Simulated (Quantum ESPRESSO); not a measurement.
# TePb (Fm-3m): potentials for phonons, part 2 of 3

Wanted: the same phonon run on TePb (Fm-3m) at several levels.

Quantum ESPRESSO 7.5; DFT LDA, scalar-relativistic, plane waves, GBRV ultrasoft pseudopotentials.

So far. Step 2 (A probe with smearing): A gap of 0.62 eV opens on this mesh, so the crystal is taken as an insulator; the start stands at -1.8 GPa. Step 4 (Ground state): The cell stands at 0.01 GPa, close enough for phonons.

## (5) Linear response at Γ

At q = 0 one unit cell holds all displacements; symmetry groups them into irreducible representations that are solved one by one. The response to a field gives ε∞ and the Born charges, which polar modes need.

File ph.in:

```
phonons
&inputph
   prefix = 'x'
   outdir = './tmp'
   fildyn = 'g.dyn'
   tr2_ph = 1.0d-18
   epsil = .true.
/
0.000000000000 0.000000000000 0.000000000000
```

The run is started by

```console
OMP_NUM_THREADS=1 mpirun -n 4 ph.x -nk 4 -in ph.in > ph.out
```

The log of the run:

```text
[banners, grids, parts of the stress and lines that vanish by symmetry left out]
[banner, memory and clock lines left out]
Program PHONON v.7.5

     ./tmp/x.save/

     IMPORTANT: XC functional enforced from input :
     Exchange-correlation= PZ
                           (   1   1   0   0   0   0   0)
     Any further DFT definition will be discarded
     Please, verify this is what you really want

     G-vector sticks info

     Check: negative core charge=   -0.000002

     negative rho (up, down):  1.605E-02 0.000E+00
     Reading collected, re-writing distributed wavefunctions in ./tmp/

     Number and degeneracy of irreps per q-point
       N         xq(1)         xq(2)         xq(3)   N irreps
       1   0.000000000   0.000000000   0.000000000       2
        3   3

     Calculation of q =    0.0000000   0.0000000   0.0000000

     phonons

     bravais-lattice index     =            0
     lattice parameter (alat)  =       8.5176  a.u.
     unit-cell volume          =     436.9501 (a.u.)^3
     number of atoms/cell      =            2
     number of atomic types    =            2
     kinetic-energy cut-off    =      40.0000  Ry
     charge density cut-off    =     240.0000  Ry
     convergence threshold     =      1.0E-18
     beta                      =       0.7000
     number of iterations used =            4
     Exchange-correlation= PZ
                           (   1   1   0   0   0   0   0)

     celldm(1)=    8.51757  celldm(2)=    0.00000  celldm(3)=    0.00000
     celldm(4)=    0.00000  celldm(5)=    0.00000  celldm(6)=    0.00000

     crystal axes: (cart. coord. in units of alat)
               a(1) = (  0.0000  0.7071  0.7071 )
               a(2) = (  0.7071  0.0000  0.7071 )
               a(3) = (  0.7071  0.7071  0.0000 )

     reciprocal axes: (cart. coord. in units 2 pi/alat)
               b(1) = ( -0.7071  0.7071  0.7071 )
               b(2) = (  0.7071 -0.7071  0.7071 )
               b(3) = (  0.7071  0.7071 -0.7071 )

     Atoms inside the unit cell:

     Cartesian axes

     site n.  atom      mass           positions (alat units)
        1  Te    127.6000   tau(    1) = (    0.70711    0.70711    0.70711  )
        2  Pb    207.2000   tau(    2) = (    0.00000    0.00000    0.00000  )

     Computing dynamical matrix for
                    q = (   0.0000000   0.0000000   0.0000000 )

     49 Sym.Ops. (with q -> -q+G )

     G cutoff =  441.0448  (  27317 G-vectors)     FFT grid: ( 45, 45, 45)
     G cutoff =  294.0299  (  15065 G-vectors)  smooth grid: ( 36, 36, 36)
     number of k points=    16
                       cart. coord. in units 2pi/alat
        k(    1) = (   0.0000000   0.0000000   0.0000000), wk =   0.0092593
        k(    2) = (   0.1178511   0.1178511  -0.1178511), wk =   0.0740741
        k(    3) = (   0.2357023   0.2357023  -0.2357023), wk =   0.0740741
        [... further k-points left out ...]

     PseudoPot. # 1 for Te read from file:
     ./pseudo/Te.upf
     Pseudo is Ultrasoft + core correction, Zval =  6.0
     Using radial grid of  891 points,  5 beta functions with:
                l(1) =   0
                l(2) =   0
                l(3) =   1
                l(4) =   1
                l(5) =   2
     Q(r) pseudized with  6 coefficients,  rinner =    1.800   1.800   1.800
                                                       1.800   1.800

     PseudoPot. # 2 for Pb read from file:
     ./pseudo/Pb.upf
     Pseudo is Ultrasoft + core correction, Zval = 14.0
     Using radial grid of  899 points,  6 beta functions with:
                l(1) =   0
                l(2) =   0
                l(3) =   1
                l(4) =   1
                l(5) =   2
                l(6) =   2
     Q(r) pseudized with  6 coefficients,  rinner =    1.000   1.000   1.000
                                                       1.000   1.000

     Mode symmetry, O_h (m-3m)  point group:

     Electric field:
     Dielectric constant
     Born effective charges as d Force / d E

     Atomic displacements:
     There are    2 irreducible representations

     Representation     1      3 modes -  To be done

     Representation     2      3 modes -  To be done

     Alpha used in Ewald sum =   2.3000

     negative rho (up, down):  1.605E-02 0.000E+00

     Electric Fields Calculation

      iter #   1   av.it.:   7.7
      thresh= 1.000E-02 alpha_mix =  0.700 |ddv_scf|^2 =  3.541E-07

      iter #   2   av.it.:  15.3
      thresh= 5.951E-05 alpha_mix =  0.700 |ddv_scf|^2 =  5.784E-08

      iter #   3   av.it.:  15.3
      thresh= 2.405E-05 alpha_mix =  0.700 |ddv_scf|^2 =  2.910E-09

      iter #   4   av.it.:  15.2
      thresh= 5.395E-06 alpha_mix =  0.700 |ddv_scf|^2 =  7.584E-11

      iter #   5   av.it.:  15.2
      thresh= 8.708E-07 alpha_mix =  0.700 |ddv_scf|^2 =  6.150E-13

      iter #   6   av.it.:  14.8
      thresh= 7.842E-08 alpha_mix =  0.700 |ddv_scf|^2 =  1.444E-15

      iter #   7   av.it.:  15.7
      thresh= 3.800E-09 alpha_mix =  0.700 |ddv_scf|^2 =  5.094E-17

      iter #   8   av.it.:  15.8
      thresh= 7.137E-10 alpha_mix =  0.700 |ddv_scf|^2 =  2.635E-19

     End of electric fields calculation

          Dielectric constant in cartesian axis

          (      39.372373559      -0.000000000      -0.000000000 )
          (      -0.000000000      39.372373559      -0.000000000 )
          (      -0.000000000      -0.000000000      39.372373559 )

          Effective charges (d Force / dE) in cartesian axis without acoustic sum rule applied (asr)

           atom    1  Te    Mean Z*:       -5.72984
      Ex  (       -5.72984       -0.00000       -0.00000 )
      Ey  (       -0.00000       -5.72984       -0.00000 )
      Ez  (       -0.00000       -0.00000       -5.72984 )
           atom    2  Pb    Mean Z*:        5.66135
      Ex  (        5.66135       -0.00000       -0.00000 )
      Ey  (       -0.00000        5.66135       -0.00000 )
      Ez  (       -0.00000       -0.00000        5.66135 )

          Effective charges Sum: Mean:       -0.06849
             -0.06849       -0.00000       -0.00000
             -0.00000       -0.06849       -0.00000
             -0.00000       -0.00000       -0.06849

          Effective charges (d Force / dE) in cartesian axis with asr applied:
           atom    1  Te    Mean Z*:       -5.69560
      E*x (       -5.69560       -0.00000       -0.00000 )
      E*y (       -0.00000       -5.69560       -0.00000 )
      E*z (       -0.00000       -0.00000       -5.69560 )
           atom    2  Pb    Mean Z*:        5.69560
      E*x (        5.69560        0.00000        0.00000 )
      E*y (        0.00000        5.69560        0.00000 )
      E*z (        0.00000        0.00000        5.69560 )

     Representation #   1 modes #   1   2   3

     Self-consistent Calculation

      iter #   1   av.it.:   8.1
      thresh= 1.000E-02 alpha_mix =  0.700 |ddv_scf|^2 =  1.587E-06

      iter #   2   av.it.:  16.0
      thresh= 1.260E-04 alpha_mix =  0.700 |ddv_scf|^2 =  6.197E-07

      iter #   3   av.it.:  15.3
      thresh= 7.872E-05 alpha_mix =  0.700 |ddv_scf|^2 =  3.992E-10

      iter #   4   av.it.:  16.4
      thresh= 1.998E-06 alpha_mix =  0.700 |ddv_scf|^2 =  2.068E-11

      iter #   5   av.it.:  16.5
      thresh= 4.547E-07 alpha_mix =  0.700 |ddv_scf|^2 =  7.850E-13

      iter #   6   av.it.:  15.8
      thresh= 8.860E-08 alpha_mix =  0.700 |ddv_scf|^2 =  1.369E-15

[...]
End of self-consistent calculation

     Convergence has been achieved

     Representation #   2 modes #   4   5   6

     Self-consistent Calculation

[...]
iter #   2   av.it.:  15.5
      thresh= 1.715E-05 alpha_mix =  0.700 |ddv_scf|^2 =  5.030E-09

      iter #   3   av.it.:  16.1
      thresh= 7.092E-06 alpha_mix =  0.700 |ddv_scf|^2 =  2.653E-10

      iter #   4   av.it.:  16.3
      thresh= 1.629E-06 alpha_mix =  0.700 |ddv_scf|^2 =  8.784E-12

      iter #   5   av.it.:  16.4
      thresh= 2.964E-07 alpha_mix =  0.700 |ddv_scf|^2 =  3.946E-14

      iter #   6   av.it.:  15.8
      thresh= 1.986E-08 alpha_mix =  0.700 |ddv_scf|^2 =  6.807E-16

      iter #   7   av.it.:  16.2
      thresh= 2.609E-09 alpha_mix =  0.700 |ddv_scf|^2 =  8.987E-18

      iter #   8   av.it.:  16.6
      thresh= 2.998E-10 alpha_mix =  0.700 |ddv_scf|^2 =  8.364E-20

     End of self-consistent calculation

     Convergence has been achieved

     Number of q in the star =    1
     List of q in the star:
          1   0.000000000   0.000000000   0.000000000

          Dielectric constant in cartesian axis

          (      39.372373559      -0.000000000      -0.000000000 )
          (      -0.000000000      39.372373559      -0.000000000 )
          (      -0.000000000      -0.000000000      39.372373559 )

          Effective charges (d Force / dE) in cartesian axis without acoustic sum rule applied (asr)

           atom    1  Te    Mean Z*:       -5.72984
      Ex  (       -5.72984       -0.00000       -0.00000 )
      Ey  (       -0.00000       -5.72984       -0.00000 )
      Ez  (       -0.00000       -0.00000       -5.72984 )
           atom    2  Pb    Mean Z*:        5.66135
      Ex  (        5.66135       -0.00000       -0.00000 )
      Ey  (       -0.00000        5.66135       -0.00000 )
      Ez  (       -0.00000       -0.00000        5.66135 )

          Effective charges Sum: Mean:       -0.06849
             -0.06849       -0.00000       -0.00000
             -0.00000       -0.06849       -0.00000
             -0.00000       -0.00000       -0.06849

          Effective charges (d Force / dE) in cartesian axis with asr applied:
           atom    1  Te    Mean Z*:       -5.69560
      E*x (       -5.69560       -0.00000       -0.00000 )
      E*y (       -0.00000       -5.69560       -0.00000 )
      E*z (       -0.00000       -0.00000       -5.69560 )
           atom    2  Pb    Mean Z*:        5.69560
      E*x (        5.69560        0.00000        0.00000 )
      E*y (        0.00000        5.69560        0.00000 )
      E*z (        0.00000        0.00000        5.69560 )

     Diagonalizing the dynamical matrix

     q = (    0.000000000   0.000000000   0.000000000 )

 **************************************************************************
     freq (    1) =      -0.142872 [THz] =      -4.765701 [cm-1]
     freq (    2) =      -0.142872 [THz] =      -4.765701 [cm-1]
     freq (    3) =      -0.142872 [THz] =      -4.765701 [cm-1]
     freq (    4) =       0.985034 [THz] =      32.857185 [cm-1]
     freq (    5) =       0.985034 [THz] =      32.857185 [cm-1]
     freq (    6) =       0.985034 [THz] =      32.857185 [cm-1]
 **************************************************************************

     Mode symmetry, O_h (m-3m)  point group:

     freq (   1-   3) =         -4.8  [cm-1]   --> T_1u G_15  G_4- I
     freq (   4-   6) =         32.9  [cm-1]   --> T_1u G_15  G_4- I
```

The job ended after 76 s (4 MPI ranks of Arm Neoverse V1, shared host).

Read from the output:

- miss of the charge sum rule: 0.06849 e
- largest acoustic frequency at the zone centre before the sum rule: -4.77 cm⁻¹
- highest optical zone-centre mode (no LO-TO term): 32.86 cm⁻¹
- lowest optical zone-centre mode: 32.86 cm⁻¹
- mean high-frequency dielectric constant: 39.37
- largest Born charge in size (third of the trace): 5.730 e

Born charge (rows field, columns displacement), before the sum rule (e), principal values of the symmetric part by kind of site:

```
atom  atoms with these values    low  middle   high   mean
 Te1                        1  -5.73   -5.73  -5.73  -5.73
 Pb2                        1   5.66    5.66   5.66   5.66
```

In full for Te1:

```
-5.73  0.00  0.00
 0.00 -5.73  0.00
 0.00  0.00 -5.73
```

High-frequency dielectric tensor:

```
39.37  0.00  0.00
 0.00 39.37  0.00
 0.00  0.00 39.37
```

The acoustic modes at Γ come out as far as 4.8 cm⁻¹ from zero, where they should vanish, a small numerical error; the Born charges miss their sum rule by 0.068 e, too much: mesh or cutoff is short for the field response.

## (6) Modes with the sum rule

A rigid shift of the crystal must cost nothing, but grids and finite bases break this; the acoustic sum rule is imposed before the matrix is diagonalised again. With Born charges the intensities follow, and the static dielectric tensor.

File dynmat.in:

```
&input
   fildyn = 'g.dyn'
   asr = 'simple'
   fileig = 'dynmat.eig'
   lperm = .true.
/
```

The run is started by

```console
dynmat.x -in dynmat.in > dynmat.out
```

The log of the run:

```text
[banner, memory and clock lines left out]
Program DYNMAT v.7.5

     Reading Dynamical Matrix from file g.dyn
     ...Force constants read
     ...epsilon and Z* read
     A direction for q was not specified:TO-LO splitting will be absent

     Polarizability (A^3 units)
     multiply by 0.072512 for Clausius-Mossotti correction
       197.717008   -0.000000   -0.000000
        -0.000000  197.717008   -0.000000
        -0.000000   -0.000000  197.717008

     IR activities are in (D/A)^2/amu units

# mode   [cm-1]    [THz]      IR
    1     -0.00   -0.0000    0.0000
    2      0.00    0.0000    0.0000
    3      0.00    0.0000    0.0000
    4     33.18    0.9948    9.4775
    5     33.18    0.9948    9.4775
    6     33.18    0.9948    9.4775

Electronic dielectric permittivity tensor (relative, adimensional)
        39.372374   -0.000000   -0.000000
        -0.000000   39.372374   -0.000000
        -0.000000   -0.000000   39.372374

 ... with zone-center polar mode contributions
       322.910550    0.000000    0.000000
         0.000000  322.910550    0.000000
         0.000000    0.000000  322.910550
```

It took 0.46 s on 1 thread.

This step gave:

* highest optical zone-centre mode (no LO-TO term): 33.18 cm⁻¹
* lowest optical zone-centre mode: 33.18 cm⁻¹
* mean static dielectric constant: 322.9

Unit eigenvectors of the mass-weighted matrix after the sum rule; no LO-TO term. Modes at Γ, with each element's share of the kinetic energy:

```
mode  frequency (cm⁻¹)  symmetry  Te %  Pb %
   1               0.0  acoustic    38    62
   2               0.0  acoustic    38    62
   3               0.0  acoustic    38    62
   4              33.2       T1u    62    38
   5              33.2       T1u    62    38
   6              33.2       T1u    62    38
```

Displacements in mode 4 (33.2 cm⁻¹), the largest set to 1:
```
Te1  0.00  0.00  1.00
Pb2  0.00  0.00 -0.62
```

Degenerate modes summed, no LO-TO term. Lines of the infrared spectrum (strongest = 100):

```
position (cm⁻¹)  lines merged  label  IR intensity, relative
             33             3    T1u                     100
```

Static dielectric tensor (ions relaxed, fixed cell):

```
322.9   0.0   0.0
  0.0 322.9   0.0
  0.0   0.0 322.9
```

The rule also moves an optical mode by 0.3 cm⁻¹.

## (7) The LO-TO splitting (1 0 0)

A longitudinal polar mode sets up a macroscopic field that stiffens it; the term hangs on the direction from which q goes to zero.

File dynmat.in:

```
&input
   fildyn = 'g.dyn'
   asr = 'simple'
   fileig = 'dynmat.eig'
   q(1) = 1.0
   q(2) = 0.0
   q(3) = 0.0
/
```

The run is started by

```console
dynmat.x -in dynmat.in > dynmat.out
```

The log of the run:

```text
[banner, memory and clock lines left out]
Program DYNMAT v.7.5

     Reading Dynamical Matrix from file g.dyn
     ...Force constants read
     ...epsilon and Z* read

     Polarizability (A^3 units)
     multiply by 0.072512 for Clausius-Mossotti correction
       197.717008   -0.000000   -0.000000
        -0.000000  197.717008   -0.000000
        -0.000000   -0.000000  197.717008

     IR activities are in (D/A)^2/amu units

# mode   [cm-1]    [THz]      IR
    1     -0.00   -0.0000    0.0000
    2      0.00    0.0000    0.0000
    3      0.00    0.0000    0.0000
    4     33.18    0.9948    9.4775
    5     33.18    0.9948    9.4775
    6     95.03    2.8488    9.4775
```

Run time: 0.45 s. Hardware: 1 thread.

This step gave:

| Property | Result |
| --- | --- |
| highest mode moved by the LO-TO term | 95.03 cm⁻¹ |

Zone-centre frequencies as printed; negative means imaginary. Modes:

```
mode  frequency (cm⁻¹)
   1                 0
   2                 0
   3                 0
   4             33.18
   5             33.18
   6             95.03
```

The field moves one mode, from 33 to 95 cm⁻¹; the others stay.

## (8) Relaxing the cell and atoms, LDA, JTH PAW

Each level has its own equilibrium cell, and frequencies belong to that cell.

The potential files change with the level, under the same file names as before.

This step: DFT LDA, scalar-relativistic, plane waves, JTH PAW pseudopotentials (Quantum ESPRESSO 7.5).

File relax.in:

```
&control
   calculation = 'vc-relax'
   prefix = 'x'
   outdir = './tmp'
   pseudo_dir = './pseudo'
   tprnfor = .true.
   tstress = .true.
   forc_conv_thr = 2.0d-05
   etot_conv_thr = 1.0d-07
   nstep = 40
/
&system
   ibrav = 0
   nat = 2
   ntyp = 2
   ecutwfc = 40.0
   ecutrho = 200.0
   occupations = 'fixed'
   nbnd = 12
/
&electrons
   conv_thr = 1.0d-11
   mixing_beta = 0.7
   electron_maxstep = 100
/
&ions
/
&cell
   press_conv_thr = 0.2
/
ATOMIC_SPECIES
 Te    127.6000  Te.upf
 Pb    207.2000  Pb.upf
CELL_PARAMETERS angstrom
     0.000000000    3.187144416    3.187144416
     3.187144416    0.000000000    3.187144416
     3.187144416    3.187144416    0.000000000
ATOMIC_POSITIONS crystal
 Te     0.500000000   0.500000000   0.500000000
 Pb     0.000000000   0.000000000   0.000000000
K_POINTS automatic
 8 8 8 0 0 0
```

The run is started by

```console
OMP_NUM_THREADS=1 mpirun -n 4 pw.x -nk 4 -in relax.in > relax.out
```

The log of the run:

```text
[banners, grids, parts of the stress and lines that vanish by symmetry left out]
[banner, memory and clock lines left out]
Program PWSCF v.7.5

[...]
kinetic-energy cutoff     =      40.0000  Ry
     charge density cutoff     =     200.0000  Ry
     scf convergence threshold =      1.0E-11
[...]
energy convergence thresh.=      1.0E-07
     force convergence thresh. =      2.0E-05
     press convergence thresh. =      2.0E-01
     Exchange-correlation= SLA PW NOGX NOGC
                           (   1   4   0   0   0   0   0)
[...]
48 Sym. Ops., with inversion, found
[...]
number of k points=    29
[...]
End of self-consistent calculation
[...]
highest occupied, lowest unoccupied level (ev):     7.3652    7.9039
!    total energy              =   -1199.55458354 Ry
[...]
convergence has been achieved in  17 iterations
[...]
scf convergence threshold =      1.0E-13
[...]
press convergence thresh. =      2.0E-01
     Exchange-correlation= SLA PW NOGX NOGC
                           (   1   4   0   0   0   0   0)
[...]
48 Sym. Ops., with inversion, found
[...]
number of k points=    29
[...]
c_bands:  1 eigenvalues not converged
     c_bands:  1 eigenvalues not converged
     c_bands:  1 eigenvalues not converged
[...]
End of self-consistent calculation
[...]
highest occupied, lowest unoccupied level (ev):     7.3986    7.9321
!    total energy              =   -1199.55457627 Ry
[...]
convergence has been achieved in  18 iterations
[...]
atom    1 type  1   force =     0.00000000   -0.00000000   -0.00000000
     atom    2 type  2   force =     0.00000000    0.00000000   -0.00000000
     Total force =     0.000000     Total SCF correction =     0.000000
[...]
total   stress  (Ry/bohr**3)                   (kbar)     P=       -0.07
[...]
XML data file, charge density, pseudopotentials, collected wavefunctions
```

It took 45 s on 4 MPI ranks; 3 min of CPU time.

Little changed from the start: no atom moved by 0.005 Å and no cell edge by 0.1 %.

Numbers from this step:

* volume per atom: 32.30 Å³
* pressure: -0.007000 GPa
* gap on the k-mesh: 0.5335 eV

The volume changes by -0.2 % from the cell with which this run began.

(Part 2 of 3 ends here.)

[Host names and launcher messages were left out of these logs when they were recorded.]

[Logs are printed without paths, hosts, clocks, repeated set-up lines and the standing remarks that a program may print on its own settings, such as how far it seeks lower states.]

[Hosts, paths, dates, database ids (printed as entryN), source tags and the programs' standing remarks are cut or masked in the printed files.]
